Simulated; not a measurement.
Rows from a G0W0 calculation on Tl on the Na site in NaH (32-atom cell) (G0W0 on PBEsol, plane waves, PAW; PAW set soft_1; 2×2×2 mesh, 553 empty bands, screening to 90 eV, PAW set soft_1 files), in eV. Spin-orbit coupling is left out.

| row | k | band | start | Σx | Σc at the solution | Vxc |
| --- | --- | --- | --- | --- | --- | --- |
| A | Γ | v1 | 2.401 | -14.220 | 1.363 | -11.946 |
| B | (-0.500, -0.500, -0.500) | v1 | 1.282 | -13.382 | 1.329 | -11.216 |
| C | Γ | c1 | 4.767 | -5.188 | -3.139 | -8.959 |
| D | Γ | v2 | 0.985 | -13.996 | 2.409 | -10.420 |
| E | (-0.500, -0.500, -0.500) | c1 | 4.654 | -3.776 | -3.270 | -7.719 |
| F | (-0.500, -0.500, -0.500) | v2 | 1.159 | -14.041 | 2.415 | -10.362 |

Give the quasiparticle energies and the shift of each level.

The quasiparticle equation reads E = start + Σx + Σc(E) − Vxc.

| row | E (eV) | shift (eV) |
| --- | --- | --- |
| A | 1.489 | −0.912 |
| B | 0.444 | −0.838 |
| C | 5.400 | +0.633 |
| D | -0.181 | −1.166 |
| E | 5.328 | +0.673 |
| F | -0.105 | −1.264 |

The gap over the computed points goes from 2.25 eV to 3.84 eV.

Limits: not at the basis limit; no spin-orbit coupling; coarse k mesh.

Run time: 2.4 min on 4 threads of Arm Neoverse V2, shared host (G0W0, PBEsol, Na15TlH16, 32 atoms, k-mesh 2×2×2, cutoff 420 eV, 553 empty bands, screening cutoff 90 eV, contour deformation).

[Runs of the session that timed out or met a known fault of the program may be left out.]

[Cells called generated may have been cut or substituted from an entry of the Crystallography Open Database or the Materials Project.]

[Hosts, paths, dates, database ids (printed as entryN), source tags and the programs' standing remarks are cut or masked in the printed files.]
